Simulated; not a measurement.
**Na2S: the band gap under zero-point and thermal motion**

How does the gap of Na2S change when the atoms vibrate?

Method: DFT PBEsol, scalar-relativistic, plane waves, PAW; PAW set soft_1.

Most raw output is cut from this account.

The database entry behind the starting cell differs from later determinations by our own check (about 0.15 % long), so it need not match the best structure at ambient conditions.

### 1. Set-up

Symmetry: Fm-3m, No. 225, cubic system. Conventional cell: a = 6.547 Å, b = 6.547 Å, c = 6.547 Å, α = 90.00°, β = 90.00°, γ = 90.00°. Nearest to Na lie 4 S at 2.83 Å. Nearest to S lie 8 Na at 2.83 Å. Farther neighbours and most contacts between anions are not listed.

### 2. The cell as tabulated

The cell keeps its given size, so that the results do not carry the functional's error in volume. Symmetry or small forces leave the ions in place.

input.yaml

```yaml
crystal:
  lattice:
    - [0.0, 3.2735, 3.2735]
    - [3.2735, 0.0, 3.2735]
    - [3.2735, 3.2735, 0.0]
  atoms:
    - { symbol: Na, position: [0.25, 0.25, 0.25] }
    - { symbol: Na, position: [0.75, 0.75, 0.75] }
    - { symbol: S, position: [0.0, 0.0, 0.0] }
kpoints:
  mp_grid: { grid: [8, 8, 8] }
hamiltonian:
  xc: pbesol
  pseudopotentials: { kind: paw, paw: { folder: soft_1 }, xc_functional: pbe }
scf:
  occupations: { method: gaussian, width: 0.02 }
output:
  forces: true
  stress: true
  eigenvalues: true
  populations: true
  write_density: true
  write_potential: true
  elf: true
  volumetric_format: npy
```

Started as:

```sh
$ dft run input.yaml --threads 4 --pin off --max-ram 10240MiB --backend cpu --events-out ev --progress --plain --runs-dir out
```

Wall time 0.89 s (4 threads of Arm Neoverse V1, shared host); peak memory 0.33 GiB; 2.9 s of CPU time.

This step gave:

| Quantity | Value |
| --- | --- |
| free energy | -3839.8438 eV |
| pressure | -0.5883 GPa |
| energy per atom | -1279.9479 eV |
| volume per atom | 23.39 Å³/atom |
| VBM k | 0, 0, 0 |
| CBM k | 0, 0, 0 |
| gap on the ground-state mesh | 2.361 eV |
| direct gap on the ground-state mesh | 2.361 eV |

ELF in the ac plane of a cell with a along [110], b along [-110] and c along [001] of the cube at fractional y = 0.000, with atoms of Na and S within 0.2 Å of it. It is the smooth field of the valence electrons, not physical close to the nuclei.

Values, 10 rows by 16 columns, each cell a mean:
```
0.51 0.83 0.56 0.09 0.06 0.39 0.81 0.61 0.51 0.83 0.56 0.09 0.06 0.39 0.81 0.61
0.82 0.67 0.15 0.37 0.42 0.16 0.53 0.81 0.82 0.67 0.15 0.37 0.42 0.16 0.53 0.81
0.50 0.22 0.17 0.49 0.44 0.31 0.13 0.45 0.50 0.22 0.17 0.49 0.44 0.31 0.13 0.45
0.08 0.03 0.05 0.28 0.33 0.09 0.02 0.07 0.08 0.03 0.05 0.28 0.33 0.09 0.02 0.07
0.01 0.02 0.03 0.03 0.03 0.03 0.02 0.02 0.01 0.02 0.03 0.03 0.03 0.03 0.02 0.02
0.02 0.02 0.02 0.03 0.04 0.02 0.02 0.02 0.02 0.02 0.02 0.03 0.04 0.02 0.02 0.02
0.15 0.05 0.07 0.40 0.44 0.17 0.03 0.12 0.15 0.05 0.07 0.40 0.44 0.17 0.03 0.12
0.61 0.33 0.17 0.48 0.44 0.30 0.19 0.58 0.61 0.33 0.17 0.48 0.44 0.30 0.19 0.58
0.83 0.75 0.24 0.26 0.32 0.14 0.64 0.83 0.83 0.75 0.24 0.26 0.32 0.14 0.64 0.83
0.33 0.81 0.64 0.14 0.06 0.49 0.84 0.50 0.33 0.81 0.64 0.14 0.06 0.49 0.84 0.50
```
Columns run along a (9.3 Å), rows up along c (6.5 Å), edges of the conventional cell, whose origin can differ from the input's. Atoms in or near the plane, at fractional coordinates: Na at (0.25, 0.25), Na at (0.75, 0.25), Na at (0.25, 0.75), Na at (0.75, 0.75), S at (0.00, 0.00), S at (0.50, 0.00).

Electrostatic potential energy in the ac plane of a cell with a along [110], b along [-110] and c along [001] of the cube at fractional y = 0.000, with atoms of Na and S within 0.2 Å of it. With pseudopotentials it is smooth inside the atoms' cores, unlike the true potential.

Values in eV, 10 rows by 16 columns, each cell a mean:
```
-33  -9   5   4   4   5  -2 -30 -33  -9   5   4   4   5  -2 -30
  1   5   2 -19 -28  -1   5   2   1   5   2 -19 -28  -1   5   2
  7   6  -1 -53 -65 -10   5   7   7   6  -1 -53 -65 -10   5   7
  7   6   3  -8 -12   1   5   6   7   6   3  -8 -12   1   5   6
  7   6   6   5   4   5   6   6   7   6   6   5   4   5   6   6
  6   6   5   4   3   5   6   6   6   6   5   4   3   5   6   6
  7   6   2 -20 -28  -1   5   6   7   6   2 -20 -28  -1   5   6
  7   6  -1 -53 -65 -10   5   7   7   6  -1 -53 -65 -10   5   7
 -7   3   4  -8 -12   2   4  -4  -7   3   4  -8 -12   2   4  -4
-34 -13   5   5   4   6  -4 -34 -34 -13   5   5   4   6  -4 -34
```
Columns run along a (9.3 Å; values clipped at the 3rd and 97th percentile), rows up along c (6.5 Å), edges of the conventional cell, whose origin can differ from the input's. Atoms in or near the plane, at fractional coordinates: Na at (0.25, 0.25), Na at (0.75, 0.25), Na at (0.25, 0.75), Na at (0.75, 0.75), S at (0.00, 0.00), S at (0.50, 0.00).

Valence density in the ac plane of a cell with a along [110], b along [-110] and c along [001] of the cube at fractional y = 0.000, with atoms of Na and S within 0.2 Å of it. It is the smooth field of the valence electrons, not physical close to the nuclei.

Values in e/Å³, 10 rows by 16 columns, each cell a mean:
```
 1  1  0  0  0  0  1  1  1  1  0  0  0  0  1  1
 0  0  0  2  3  0  0  0  0  0  0  2  3  0  0  0
 0  0  0  9 14  1  0  0  0  0  0  9 14  1  0  0
 0  0  0  1  1  0  0  0  0  0  0  1  1  0  0  0
 0  0  0  0  0  0  0  0  0  0  0  0  0  0  0  0
 0  0  0  0  0  0  0  0  0  0  0  0  0  0  0  0
 0  0  0  2  3  0  0  0  0  0  0  2  3  0  0  0
 0  0  0  9 14  1  0  0  0  0  0  9 14  1  0  0
 1  0  0  1  1  0  0  1  1  0  0  1  1  0  0  1
 1  1  0  0  0  0  1  1  1  1  0  0  0  0  1  1
```
Columns run along a (9.3 Å), rows up along c (6.5 Å), edges of the conventional cell, whose origin can differ from the input's. Atoms in or near the plane, at fractional coordinates: Na at (0.25, 0.25), Na at (0.75, 0.25), Na at (0.25, 0.75), Na at (0.75, 0.75), S at (0.00, 0.00), S at (0.50, 0.00).

### 3. Effective masses

Central differences along 13 directions give the curvature at each extremum. Two step lengths are used, which the caption names.

input.yaml, the sections that differ from step 2:

```yaml
scf:
  occupations: { method: gaussian, width: 0.01 }
  n_extra_bands: 9
output:
  eigenvalues: true
  eigenstates:
    kpoints:
      - [0.0, 0.0, 0.0]
      - [0.0, 0.00416795, 0.00416795]
      - [0.00416795, 0.0, 0.00416795]
      - [0.00416795, 0.00416795, 0.0]
      - [0.002947185, 0.002947185, 0.005894371]
      - [-0.002947185, 0.002947185, 0.0]
      - [0.002947185, 0.005894371, 0.002947185]
      - [-0.002947185, 0.0, 0.002947185]
      [... 98 more points cut here ...]
checkpoint:
  read: start.run
  write: ck
  compress: false
  write_wavefunctions: false
  write_every: 100000
# crystal, kpoints, hamiltonian: as in step 2
```

Elapsed: 1.9 s, on 4 threads; peak memory 0.32 GiB; 6.9 s of CPU time.

Numbers from this step:

* gap: 2.361 eV
* least direct gap at the extrema: 2.361 eV

Principal masses from central differences at 0.008 and 0.03 1/Å; none where several bands meet, where no mass tensor could be fitted or where the gap at the point is too small for a parabola. Band extrema:

| band | point | k1 | k2 | k3 | valleys in the zone | degeneracy | E - E_VBM (eV) | direct gap there (eV) | m1 (m_e) | m2 (m_e) | m3 (m_e) | DOS mass of one valley (m_e) | conductivity mass (m_e) | non-parabolicity (1/eV) |
| --- | --- | --- | --- | --- | --- | --- | --- | --- | --- | --- | --- | --- | --- | --- |
| conduction | Γ | 0 | 0 | 0 | 1 | 1 | 2.361 | 2.361 | 0.279 | 0.279 | 0.279 | 0.279 | 0.279 | - |
| valence | Γ | 0 | 0 | 0 | 1 | 3 | 0 | 2.361 | - | - | - | - | - | - |

Cartesian directions of the cell. Directional masses, by row:

| band | point | branch from the edge | offset from the edge (eV) | m along 100 (m_e) | m along 010 (m_e) | m along 001 (m_e) | m along 110 (m_e) | m along 101 (m_e) | m along 011 (m_e) | m along 111 (m_e) |
| --- | --- | --- | --- | --- | --- | --- | --- | --- | --- | --- |
| conduction | Γ | 1 | 0 | 0.278 | 0.278 | 0.278 | 0.279 | 0.279 | 0.279 | 0.279 |
| valence | Γ | 1 | 0 | 2.7 | 2.7 | 2.7 | 56.8 | 56.8 | 56.8 | 7.42 |
| valence | Γ | 2 | 0 | 2.7 | 2.7 | 2.7 | 2.7 | 2.7 | 2.7 | 7.42 |
| valence | Γ | 3 | 0 | 0.407 | 0.407 | 0.407 | 0.355 | 0.355 | 0.355 | 0.341 |

The band alignment (eV, zero at the valence-band maximum):

|  | energy (eV) |
| --- | --- |
| conduction Γ | 2.36 |
| valence Γ | 0.00 |
| valence Γ | 0.00 |
| valence Γ | 0.00 |

The refined gap is 2.361 eV, within a few meV of the value on the ground-state mesh. The valence top is threefold here, which spin–orbit coupling would split.

### 4. Zone-centre phonons and dielectric response

The response to fields and displacements at Γ gives ε∞, the Born charges and the optical modes.

input.yaml, the sections that differ from step 3:

```yaml
scf:
  occupations: { method: fixed }
output:
  eigenvalues: true
phonons:
  method: dfpt
  dielectric: true
  rigid_motions: translations
# crystal, kpoints, hamiltonian: as in step 3
# checkpoint: removed
```

Elapsed: 21 s, on 4 threads; peak memory 0.64 GiB; 80 s of CPU time.

This step gave:

```yaml
point_group: m-3m
```

ε∞:

```
3.55 0.00 0.00
0.00 3.55 0.00
0.00 0.00 3.55
```

ε₀ (ions relaxed, fixed cell):

```
7.13 0.00 0.00
0.00 7.13 0.00
0.00 0.00 7.13
```

Born charge (rows field, columns displacement) (e), principal values of the symmetric part by kind of site:

| atom | atoms with these values | low | middle | high | mean |
| --- | --- | --- | --- | --- | --- |
| Na1 | 2 | 0.96 | 0.96 | 0.96 | 0.96 |
| S3 | 1 | -1.93 | -1.93 | -1.93 | -1.93 |

In full for Na1:

```
0.96 0.00 0.00
0.00 0.96 0.00
0.00 0.00 0.96
```

Transverse modes. Infrared lines, with heights relative to the strongest:

| position (cm⁻¹) | label | IR intensity ((D/A)^2/amu), degenerate modes summed, relative |
| --- | --- | --- |
| 184 | T2g | 0.0 |
| 196 | T1u | 100 |

No LO-TO term; unit eigenvectors of the mass-weighted matrix. The modes at Γ (shares of kinetic energy by element, %):

| mode | frequency (cm⁻¹) | symmetry | Na % | S % |
| --- | --- | --- | --- | --- |
| 1 | 0.0 | T1u | 59 | 41 |
| 2 | 0.0 | T1u | 59 | 41 |
| 3 | 0.0 | T1u | 59 | 41 |
| 4 | 183.5 | T2g | 100 | 0 |
| 5 | 183.5 | T2g | 100 | 0 |
| 6 | 183.5 | T2g | 100 | 0 |
| 7 | 196.4 | T1u | 41 | 59 |
| 8 | 196.4 | T1u | 41 | 59 |
| 9 | 196.4 | T1u | 41 | 59 |

Displacements in mode 4 (183.5 cm⁻¹), the largest set to 1:
```
Na1  0.50  0.11 -1.00
Na2 -0.50 -0.11  1.00
S3   0.00  0.00  0.00
```

Displacements in mode 7 (196.4 cm⁻¹), the largest set to 1:
```
Na1  0.00 -0.70  0.03
Na2  0.00 -0.70  0.03
S3   0.00  1.00 -0.04
```

The ions raise the dielectric constant from 3.55 to 7.13, as means over the axes. At Γ itself the modes leave out the LO-TO term; with it the longitudinal polar modes lie above their transverse partners.

### 5. Phonons

input.yaml, the sections that differ from step 4:

```yaml
kpoints:
  mp_grid: { grid: [9, 9, 9] }
phonons:
  method: dfpt
  qmesh: [3, 3, 3]
  temperatures: { t_max: 1000, t_step: 50 }
  qpath:
    path:
      - [[0.0, 0.0, 0.0], [0.5, 0.0, 0.5], [0.625, 0.25, 0.625]]
      - [[0.375, 0.375, 0.75], [0.0, 0.0, 0.0], [0.5, 0.5, 0.5], [0.5, 0.25, 0.75], [0.5, 0.0, 0.5]]
    npoints: 10
# crystal, hamiltonian, scf, output: as in step 4
```

It took 97 s on 4 threads; peak memory 1.2 GiB; 6.3 min of CPU time.

Numbers from this step:

- ε static absent: rigid_motions_undeclared
- lowest on path: 0 cm⁻¹
- zero point energy: 0.09180 eV/cell
- unstable on mesh: no
- share imaginary: 0
- highest frequency: 277.2 cm⁻¹
- mean frequency: 164.5 cm⁻¹
- Debye temperature moment2: 319 K, from the second moment of the spectrum
- log mean frequency: 156 cm⁻¹

LO-TO term included. Phonon branches along the path, in cm⁻¹:

| point | branch 1 | branch 2 | branch 3 | branch 4 | branch 5 | branch 6 | branch 7 | branch 8 | branch 9 |
| --- | --- | --- | --- | --- | --- | --- | --- | --- | --- |
| Γ | 0 | 0 | 0 | 184 | 184 | 184 | 196 | 196 | 278 |
| halfway | 71 | 71 | 127 | 151 | 169 | 169 | 205 | 205 | 267 |
| X | 106 | 116 | 116 | 155 | 155 | 206 | 206 | 212 | 239 |
| halfway | 106 | 119 | 119 | 152 | 161 | 205 | 206 | 209 | 235 |
| U | 107 | 127 | 128 | 141 | 175 | 200 | 203 | 206 | 228 |
| jump to K | 107 | 127 | 128 | 141 | 175 | 200 | 203 | 206 | 228 |
| halfway | 75 | 80 | 129 | 157 | 164 | 188 | 200 | 201 | 253 |
| Γ | 0 | 0 | 0 | 184 | 184 | 184 | 196 | 196 | 278 |
| halfway | 64 | 64 | 109 | 173 | 173 | 178 | 199 | 199 | 260 |
| L | 100 | 100 | 162 | 162 | 162 | 197 | 197 | 198 | 214 |
| halfway | 111 | 113 | 133 | 154 | 176 | 184 | 207 | 208 | 220 |
| W | 107 | 115 | 150 | 150 | 160 | 199 | 199 | 217 | 221 |
| halfway | 107 | 116 | 128 | 157 | 158 | 202 | 207 | 209 | 232 |
| X | 106 | 116 | 116 | 155 | 155 | 206 | 206 | 212 | 239 |

Tetrahedra on 18 18 18, mean over bins of 5 cm⁻¹. Table of phonon density of states by wavenumber; read off at these points:

| wavenumber (cm⁻¹) | phonon density of states (1/cm⁻¹/cell) |
| --- | --- |
| 2 | 1.0e-5 |
| 12 | 2.0e-4 |
| 22 | 9.4e-4 |
| 32 | 0.00214 |
| 42 | 0.00377 |
| 48 | 0.00475 |
| 58 | 0.00729 |
| 68 | 0.0107 |
| 78 | 0.0153 |
| 88 | 0.0222 |
| 98 | 0.0368 |
| 108 | 0.0928 |
| 118 | 0.0570 |
| 128 | 0.0288 |
| 138 | 0.0357 |
| 142 | 0.0332 |
| 152 | 0.0632 |
| 162 | 0.0667 |
| 168 | 0.0748 |
| 172 | 0.0690 |
| 182 | 0.0689 |
| 192 | 0.0184 |
| 202 | 0.195 |
| 212 | 0.0269 |
| 222 | 0.0228 |
| 228 | 0.0349 |
| 232 | 0.0253 |
| 238 | 0.0228 |
| 248 | 0.0162 |
| 258 | 0.0125 |
| 268 | 0.00818 |
| 278 | 0.00128 |

The highest branch reaches 278 cm⁻¹ on this path, at Γ. No branch goes imaginary on this path.

### 6. The crystal at rest

The undisplaced cell with the same mesh and settings, so that errors cancel in the differences.

System of this step: Na2S. The cell holds 81 atoms: 54 Na and 27 S. Cell: a = 13.888 Å, b = 13.888 Å, c = 13.888 Å, α = 60.0°, β = 60.0°, γ = 60.0°. It derives from Na2S, repeated 3×3×3.

input.yaml

```yaml
crystal:
  lattice:
    - [0.0, 9.8205, 9.8205]
    - [9.8205, 0.0, 9.8205]
    - [9.8205, 9.8205, 0.0]
  atoms:
    - { symbol: Na, position: [0.0833333333, 0.0833333333, 0.0833333333] }
    - { symbol: Na, position: [0.4166666667, 0.0833333333, 0.0833333333] }
    - { symbol: Na, position: [0.75, 0.0833333333, 0.0833333333] }
    - { symbol: Na, position: [0.0833333333, 0.4166666667, 0.0833333333] }
    - { symbol: Na, position: [0.4166666667, 0.4166666667, 0.0833333333] }
    - { symbol: Na, position: [0.75, 0.4166666667, 0.0833333333] }
    - { symbol: Na, position: [0.0833333333, 0.75, 0.0833333333] }
    - { symbol: Na, position: [0.4166666667, 0.75, 0.0833333333] }
[... 69 atom lines left out ...]
    - { symbol: S, position: [0.6666666667, 0.3333333333, 0.6666666667] }
    - { symbol: S, position: [0.0, 0.6666666667, 0.6666666667] }
    - { symbol: S, position: [0.3333333333, 0.6666666667, 0.6666666667] }
    - { symbol: S, position: [0.6666666667, 0.6666666667, 0.6666666667] }
kpoints:
  mp_grid: { grid: [1, 1, 1] }
hamiltonian:
  xc: pbesol
  pseudopotentials: { kind: paw, paw: { folder: soft_1 }, xc_functional: pbe }
scf:
  occupations: { method: gaussian, width: 0.01 }
  n_extra_bands: 20
output:
  stress: true
  eigenvalues: true
  eigenstates: { kpoints: [[0.0, 0.0, 0.0], [0.0, 0.0, 0.0]] }
```

The job ended after 53 s (4 threads; peak memory 5.5 GiB; 3.4 min of CPU time).

Numbers from this step:

| Quantity | Value |
| --- | --- |
| free energy | -103674.9455 eV |
| pressure | -0.5106 GPa |
| energy per atom | -1279.9376 eV |

From the run's Fermi level; bands 1 to 324 are filled. Levels at the listed points:

| k1 | k2 | k3 | band 322 (eV) | band 323 (eV) | band 324 (eV) | band 325 (eV) | band 326 (eV) | band 327 (eV) |
| --- | --- | --- | --- | --- | --- | --- | --- | --- |
| 0 | 0 | 0 | -1.173 | -1.173 | -1.173 | 1.173 | 2.847 | 2.847 |
| 0 | 0 | 0 | -1.173 | -1.173 | -1.173 | 1.173 | 2.847 | 2.847 |

The run ends at a pressure of -0.51 GPa.

### 7. Displaced supercell, sign 1

All modes are displaced at once by their r.m.s. amplitudes at 0 K with random signs.

input.yaml

```yaml
crystal:
  lattice:
    - [0.0, 9.8205, 9.8205]
    - [9.8205, 0.0, 9.8205]
    - [9.8205, 9.8205, 0.0]
  atoms:
    - { symbol: Na, position: [0.0867061468, 0.0794510983, 0.0890731757] }
    - { symbol: Na, position: [0.417167253, 0.0800954923, 0.078637918] }
    - { symbol: Na, position: [0.7412223508, 0.0854447392, 0.0885330289] }
    - { symbol: Na, position: [0.0812348439, 0.4139090784, 0.0866104481] }
    - { symbol: Na, position: [0.4069414006, 0.4211704642, 0.0843504328] }
    - { symbol: Na, position: [0.752311615, 0.4128164113, 0.0839003894] }
    - { symbol: Na, position: [0.0875283904, 0.7479699825, 0.0833617973] }
    - { symbol: Na, position: [0.4191138558, 0.7561904729, 0.083880784] }
[... 69 atom lines left out ...]
    - { symbol: S, position: [0.6732706935, 0.3264263906, 0.6632085359] }
    - { symbol: S, position: [-0.0055948287, 0.6697783341, 0.6708701853] }
    - { symbol: S, position: [0.330414163, 0.6695687188, 0.6686315635] }
    - { symbol: S, position: [0.6633426693, 0.6568543913, 0.6740742063] }
kpoints:
  mp_grid: { grid: [1, 1, 1] }
hamiltonian:
  xc: pbesol
  pseudopotentials: { kind: paw, paw: { folder: soft_1 }, xc_functional: pbe }
scf:
  occupations: { method: gaussian, width: 0.01 }
  n_extra_bands: 20
output:
  forces: true
  stress: true
  eigenvalues: true
  eigenstates: { kpoints: [[0.0, 0.0, 0.0], [0.0, 0.0, 0.0]] }
```

Wall time 2.8 min (4 threads); peak memory 7.1 GiB; 11 min of CPU time.

This step gave:

| Quantity | Value |
| --- | --- |
| free energy | -103673.6938 eV |
| pressure | -0.2757 GPa |
| energy per atom | -1279.9221 eV |

From the run's Fermi level; bands 1 to 324 are filled. Levels at the listed points:

| k1 | k2 | k3 | band 322 (eV) | band 323 (eV) | band 324 (eV) | band 325 (eV) | band 326 (eV) | band 327 (eV) |
| --- | --- | --- | --- | --- | --- | --- | --- | --- |
| 0 | 0 | 0 | -1.153 | -1.14 | -1.112 | 1.112 | 2.674 | 2.728 |
| 0 | 0 | 0 | -1.153 | -1.14 | -1.112 | 1.112 | 2.674 | 2.728 |

Force (size) by element, in eV/Å:

| element | atoms | mean | spread (r.m.s.) | least | largest |
| --- | --- | --- | --- | --- | --- |
| Na | 54 | 0.297 | 0.103 | 0.127 | 0.545 |
| S | 27 | 0.312 | 0.126 | 0.080 | 0.566 |

The atoms with the largest values:

| atom | x, y, z (Å) | force (eV/Å) |
| --- | --- | --- |
| S77 | 9.78, 9.89, 6.45 | -0.102, -0.428, 0.356 |
| S81 | 13.07, 13.13, 12.96 | 0.038, -0.475, 0.279 |
| Na49 | 14.79, 11.57, 8.26 | -0.319, -0.342, -0.280 |
| S71 | 9.89, 6.49, 9.87 | -0.280, 0.332, -0.270 |
| S69 | 6.68, 9.90, 9.81 | -0.390, -0.224, 0.210 |
| Na42 | 11.58, 14.68, 14.53 | -0.130, 0.196, 0.431 |
| Na38 | 7.99, 11.61, 8.24 | 0.364, -0.245, -0.152 |
| Na50 | 14.63, 14.63, 11.45 | 0.281, 0.318, -0.188 |

The run ends at a pressure of -0.28 GPa, with forces up to 0.57 eV/Å.

### 8. Thermal line, sign -1

The mirror configuration, which cancels the odd orders.

input.yaml

```yaml
crystal:
  lattice:
    - [0.0, 9.8205, 9.8205]
    - [9.8205, 0.0, 9.8205]
    - [9.8205, 9.8205, 0.0]
  atoms:
    - { symbol: Na, position: [0.0799605198, 0.0872155683, 0.077593491] }
    - { symbol: Na, position: [0.4161660803, 0.0865711744, 0.0880287487] }
    - { symbol: Na, position: [0.7587776492, 0.0812219275, 0.0781336377] }
    - { symbol: Na, position: [0.0854318227, 0.419424255, 0.0800562186] }
    - { symbol: Na, position: [0.4263919327, 0.4121628691, 0.0823162339] }
    - { symbol: Na, position: [0.747688385, 0.420516922, 0.0827662773] }
    - { symbol: Na, position: [0.0791382763, 0.7520300175, 0.0833048693] }
    - { symbol: Na, position: [0.4142194775, 0.7438095271, 0.0827858827] }
[... 69 atom lines left out ...]
    - { symbol: S, position: [0.6600626399, 0.3402402761, 0.6701247974] }
    - { symbol: S, position: [0.0055948287, 0.6635549993, 0.6624631481] }
    - { symbol: S, position: [0.3362525037, 0.6637646145, 0.6647017698] }
    - { symbol: S, position: [0.6699906641, 0.676478942, 0.6592591271] }
kpoints:
  mp_grid: { grid: [1, 1, 1] }
hamiltonian:
  xc: pbesol
  pseudopotentials: { kind: paw, paw: { folder: soft_1 }, xc_functional: pbe }
scf:
  occupations: { method: gaussian, width: 0.01 }
  n_extra_bands: 20
output:
  forces: true
  stress: true
  eigenvalues: true
  eigenstates: { kpoints: [[0.0, 0.0, 0.0], [0.0, 0.0, 0.0]] }
```

Run time: 3 min. Hardware: 4 threads; peak memory 7.2 GiB.

Numbers from this step:

```yaml
free_energy: -103673.7069 eV
pressure: -0.2781 GPa
energy_per_atom: -1279.9223 eV
```

The run ends at a pressure of -0.28 GPa, with forces up to 0.66 eV/Å.

[end of part 1 of 2]

[Launcher and loader lines and one remark on files are left out of these logs.]

[Logs are printed without paths, hosts, clocks, repeated set-up lines and the standing remarks that a program may print on its own settings, such as how far it seeks lower states.]

[Hosts, paths, dates, database ids (printed as entryN), source tags and the programs' standing remarks are cut or masked in the printed files.]
